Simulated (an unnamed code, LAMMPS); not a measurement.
# Which site? N in place of O in amorphous 84HfO2-16Y2O3 (mol %) (83 atoms): runs compared

Aim: make N in place of O at several sites of amorphous 84HfO2-16Y2O3 (mol %) (83 atoms), relax each, and compare their energies.

Computed with the unnamed code: Kohn-Sham DFT, PBE, PAW (set soft_2), plane waves.

**1. The cell as built**

The cell holds 83 atoms: 21 Hf, 8 Y and 54 O. Cell: a = 10.596 Å, b = 10.596 Å, c = 10.596 Å, α = 90.0°, β = 90.0°, γ = 90.0°. 83 atoms (21 Zr, 8 Er, 54 O) placed at random at 5.75 g/cm³, melted at 5000 K for 10 ps at fixed volume with the Morse and Coulomb pair potential with partial charges (Pedone, Malavasi, Menziani, Cormack and Segre, J. Phys. Chem. B 110, 11780 (2006)). Quenched from 5000 K to 300 K at 50 K/ps and fixed volume, held 5 ps, then minimised at fixed cell. Then Zr was replaced by Hf, Er was replaced by Y (the potential has no terms for the new elements, so the cell is a start for a DFT relaxation).

What the set-up can't give: The quench rate of 50 K/ps is orders of magnitude faster than experiment, which tends to freeze in extra defects. The network of bonds at the start is that of the classical potential that made the cell, and needn't be the one that DFT or experiment would give. Sampling is at Γ alone, for a cell whose shortest periodic width is 11 Å. The levels lack spin–orbit coupling, which is large for the heavy elements here.

**2. The reference run**

The reference is a single point at the end of the relaxation.

Every defect cell starts from the geometry of this run and is relaxed in the fixed cell.

Its input, with most atom lines left out:

```yaml
crystal:
  lattice:
    - [10.5958, 0.0, 0.0]
    - [0.0, 10.5958, 0.0]
    - [0.0, 0.0, 10.5958]
  atoms:
    - { symbol: Hf, position: [0.18665, 0.50015, 0.01598] }
    - { symbol: Hf, position: [0.0332, 0.41717, 0.73277] }
    - { symbol: Hf, position: [0.44793, 0.34883, 0.41352] }
    - { symbol: Hf, position: [0.87335, 0.34908, 0.99973] }
    - { symbol: Hf, position: [0.71859, 0.3759, 0.70272] }
    - { symbol: Hf, position: [0.93282, 0.69617, 0.17367] }
    - { symbol: Hf, position: [0.88851, 0.94238, 0.59067] }
    [... atom lines 8 to 83 left out ...]
kpoints:
  mp_grid: { grid: [1, 1, 1] }
hamiltonian:
  xc: pbe
scf:
  occupations: { method: fermi_dirac, width: 0.025 }
output:
  forces: true
  stress: true
  populations: true
  dos:
    method: { smearing: { sigma: 0.08 } }
    de: 0.1
    projected: { site_lists: { Hf: [Hf], O: [O], "Y": ["Y"] } }
  eigenvalues: true
  write_density: true
  write_potential: true
  volumetric_format: npy
```

| Property | Result |
| --- | --- |
| free energy per atom | -4719.5564 eV/atom |
| r.m.s. force component | 0.01254 eV/Å |
| pressure | -4.59 GPa |

Filled and empty levels are parted by 3.90 eV (at Γ alone); a semilocal functional tends to put such gaps too low. In a disordered cell it changes from sample to sample, and tail or defect levels can set it.

**3. The runs**

Each row is one run, on 4 threads of INTEL XEON PLATINUM 8581C at 2.10GHz (Emerald Rapids), shared host. The free energy is the program's total, comparable only between runs with the same functional, potentials and atoms.

```csv
run,atoms,outcome,"ionic steps, all passes",free energy (eV),time,host memory (GiB)
Single point at the start,83,converged,-,-391720.792,13 s,2.0
Relaxation,83,converged,16,-391723.178,2.6 min,2.0
Single point at the relaxed geometry,83,converged,-,-391723.178,21 s,2.0
"N on a site of O, site O46",83,converged,7,-391536.718,3.9 min,3.5
"N on a site of O, site O79",83,converged,14,-391536.971,6.3 min,3.5
"N on a site of O, site O33",83,converged,9,-391537.073,4.2 min,3.5
"N on a site of O, site O58",83,converged,11,-391536.988,5.5 min,3.5
"N on a site of O, site O67",83,converged,6,-391536.895,2.6 min,3.5
"N on a site of O, site O56",83,converged,7,-391537.034,3.1 min,3.5
"N on a site of O, site O72",83,converged,7,-391537.082,3.2 min,3.5
"N on a site of O, site O83",83,converged,9,-391537.066,3.6 min,3.5
"N on a site of O, site O64",83,converged,9,-391537.188,3.9 min,3.5
```

The surroundings of site O64, the cheapest one, after relaxation, nearest first, numbered as they follow in the input and with coordinates relative to it.

```csv
atom,x,y,z,distance (Å),bonds,moment (μB)
N64,-0.05,0.03,0.04,0.07,3,0.63
Hf11,1.57,0.92,-1.12,2.14,7,0.00
Hf5,-0.36,-1.86,1.25,2.27,6,0.00
Hf14,-1.50,1.78,0.35,2.36,6,0.00
O44,0.24,2.68,-0.79,2.81,4,0.00
O45,1.15,-0.77,2.55,2.91,4,0.02
O32,-0.49,2.04,2.16,3.01,3,0.04
O51,1.61,-2.50,0.52,3.02,3,0.00
O67,0.50,0.80,-2.89,3.04,4,0.01
O50,-2.11,1.45,-1.69,3.07,3,0.02
O82,-1.70,-0.82,2.42,3.07,3,0.00
O35,3.10,0.09,0.12,3.10,3,0.01
O75,-2.86,-1.24,-0.04,3.12,2,0.02
```

The column of bonds counts only the pairs O-Hf within 2.82 Å, O-Y within 3.00 Å, Hf-N within 2.88 Å; other neighbours, such as metal atoms beside each other in a compound, aren't counted, and periodic images can show an atom twice.

**4. The sites compared**

All these cells hold the same atoms, so their energies can be compared with no chemical potential.

```csv
site,neighbours,mean distance (Å),atoms within 6 Å,energy over the best site (eV),before relaxation (eV),gain on relaxing (eV),moment (μB)
O64,Hf3,2.21,61,0.00,0.00,0.15,1.0
O72,Y2Hf2,2.32,65,0.11,0.13,0.18,1.0
O33,Hf3,2.18,65,0.11,0.10,0.14,1.0
O83,YHf2,2.13,67,0.12,0.12,0.16,1.0
O56,YHf2,2.12,64,0.15,0.24,0.24,1.0
O58,Hf3,2.13,64,0.20,0.27,0.23,1.0
O79,Y2Hf2,2.34,69,0.22,0.19,0.13,1.0
O67,YHf3,2.25,66,0.29,0.28,0.14,1.0
O46,Hf2,1.94,67,0.47,0.52,0.20,1.0
```

Neighbours are those of the relaxed host within 2.82 Å (O-Hf), 3.00 Å (O-Y); other pairs aren't counted.

**5. What came out**

The cheapest site is O64 (3 neighbours, Hf3); the dearest, O46 (2 neighbours, Hf2), costs 0.47 eV more. By coordination the energies over the best site are 0.47 eV with 2 neighbours, 0.00 to 0.20 eV with 3 neighbours and 0.11 to 0.29 eV with 4 neighbours. Relaxation gains 0.13 to 0.24 eV and leaves the best site the same.

Caveats: Defects are neutral and interact with their images. The reference ran with fermi-dirac smearing of 0.025 eV, but 9 of the 9 defect cells with fermi-dirac smearing of 0.025 eV, spin polarised. In a disordered cell the relaxation can also rearrange atoms far from the site. In the spin-polarised runs the search for a state of lower energy was switched off. Only 9 of the 54 O sites were tried; unless symmetry makes the others alike to these, a cheaper one may exist. A local or semilocal functional tends to spread out the unpaired spin of such defects. The pressure of -4.6 GPa shows the cell to be stretched for this functional.

The DFT runs together took 39 min of wall time.

[Logs are printed without paths, hosts, clocks, repeated set-up lines and the standing remarks that a program may print on its own settings, such as how far it seeks lower states.]

[Hosts, paths, dates, database ids (printed as entryN), source tags and the programs' standing remarks are cut or masked in the printed files.]
